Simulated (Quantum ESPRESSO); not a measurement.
The system is CsBr, space group Pm-3m.

It takes space group Pm-3m (No. 221, cubic). The conventional cell has a = 4.387 Å, b = 4.387 Å, c = 4.387 Å, α = 90.00°, β = 90.00°, γ = 90.00°. Nearest to Cs lie 8 Br at 3.80 Å. Nearest to Br lie 8 Cs at 3.80 Å. Farther neighbours and most contacts between anions are not listed.

```xyz
2
Lattice="4.3871 0.0000 0.0000 0.0000 4.3871 0.0000 0.0000 0.0000 4.3871" Properties=species:S:1:pos:R:3 pbc="T T T"
Cs    0.0000    0.0000    0.0000
Br    2.1935    2.1935    2.1935
```

Method: DFT PBE, scalar-relativistic, plane waves, PseudoDojo norm-conserving pseudopotentials (Quantum ESPRESSO 7.5). Run with cutoff 50 Ry, 6×6×6 k-mesh, fixed occupations, response threshold 1.00e-18, field response on, q point (0, 0, 0).

The database entry behind the starting cell differs from later determinations by our own check (0.1 to 0.3 % short, probably kX units), so it need not match the best structure at ambient conditions.

Q: Predict the Born charge (rows field, columns displacement), before the sum rule.

Neutrality makes the Born charges add up to zero. The most electronegative element, Br, alone carries negative charge. Mean Born charge (rows field, columns displacement), before the sum rule: Cs1 1.32, Br2 -1.32 e.

Born charge (rows field, columns displacement), before the sum rule (e), principal values of the symmetric part by kind of site:

```tsv
atom	atoms with these values	low	middle	high	mean
Cs1	1	1.32	1.32	1.32	1.32
Br2	1	-1.32	-1.32	-1.32	-1.32
```

In full for Cs1:

```
1.32 0.00 0.00
0.00 1.32 0.00
0.00 0.00 1.32
```

Measured cost of this study's runs, whether or not they are used above (PBE, CsBr, 2 atoms, k-mesh 6×6×6, cutoff 50 Ry), all on 4 MPI ranks of Intel Xeon at 2.70GHz, shared host:

| program | run | wall time |
| --- | --- | --- |
| Quantum ESPRESSO's pw.x | SCF | 9 s |
| Quantum ESPRESSO's ph.x | phonons by linear response | 97 s |

Each time is that of one step. Some steps read the files of earlier runs, which need not all be listed here.

[Host names and launcher messages were left out of these logs when they were recorded.]

[Logs are printed without paths, hosts, clocks, repeated set-up lines and the standing remarks that a program may print on its own settings, such as how far it seeks lower states.]

[Hosts, paths, dates, database ids (printed as entryN), source tags and the programs' standing remarks are cut or masked in the printed files.]
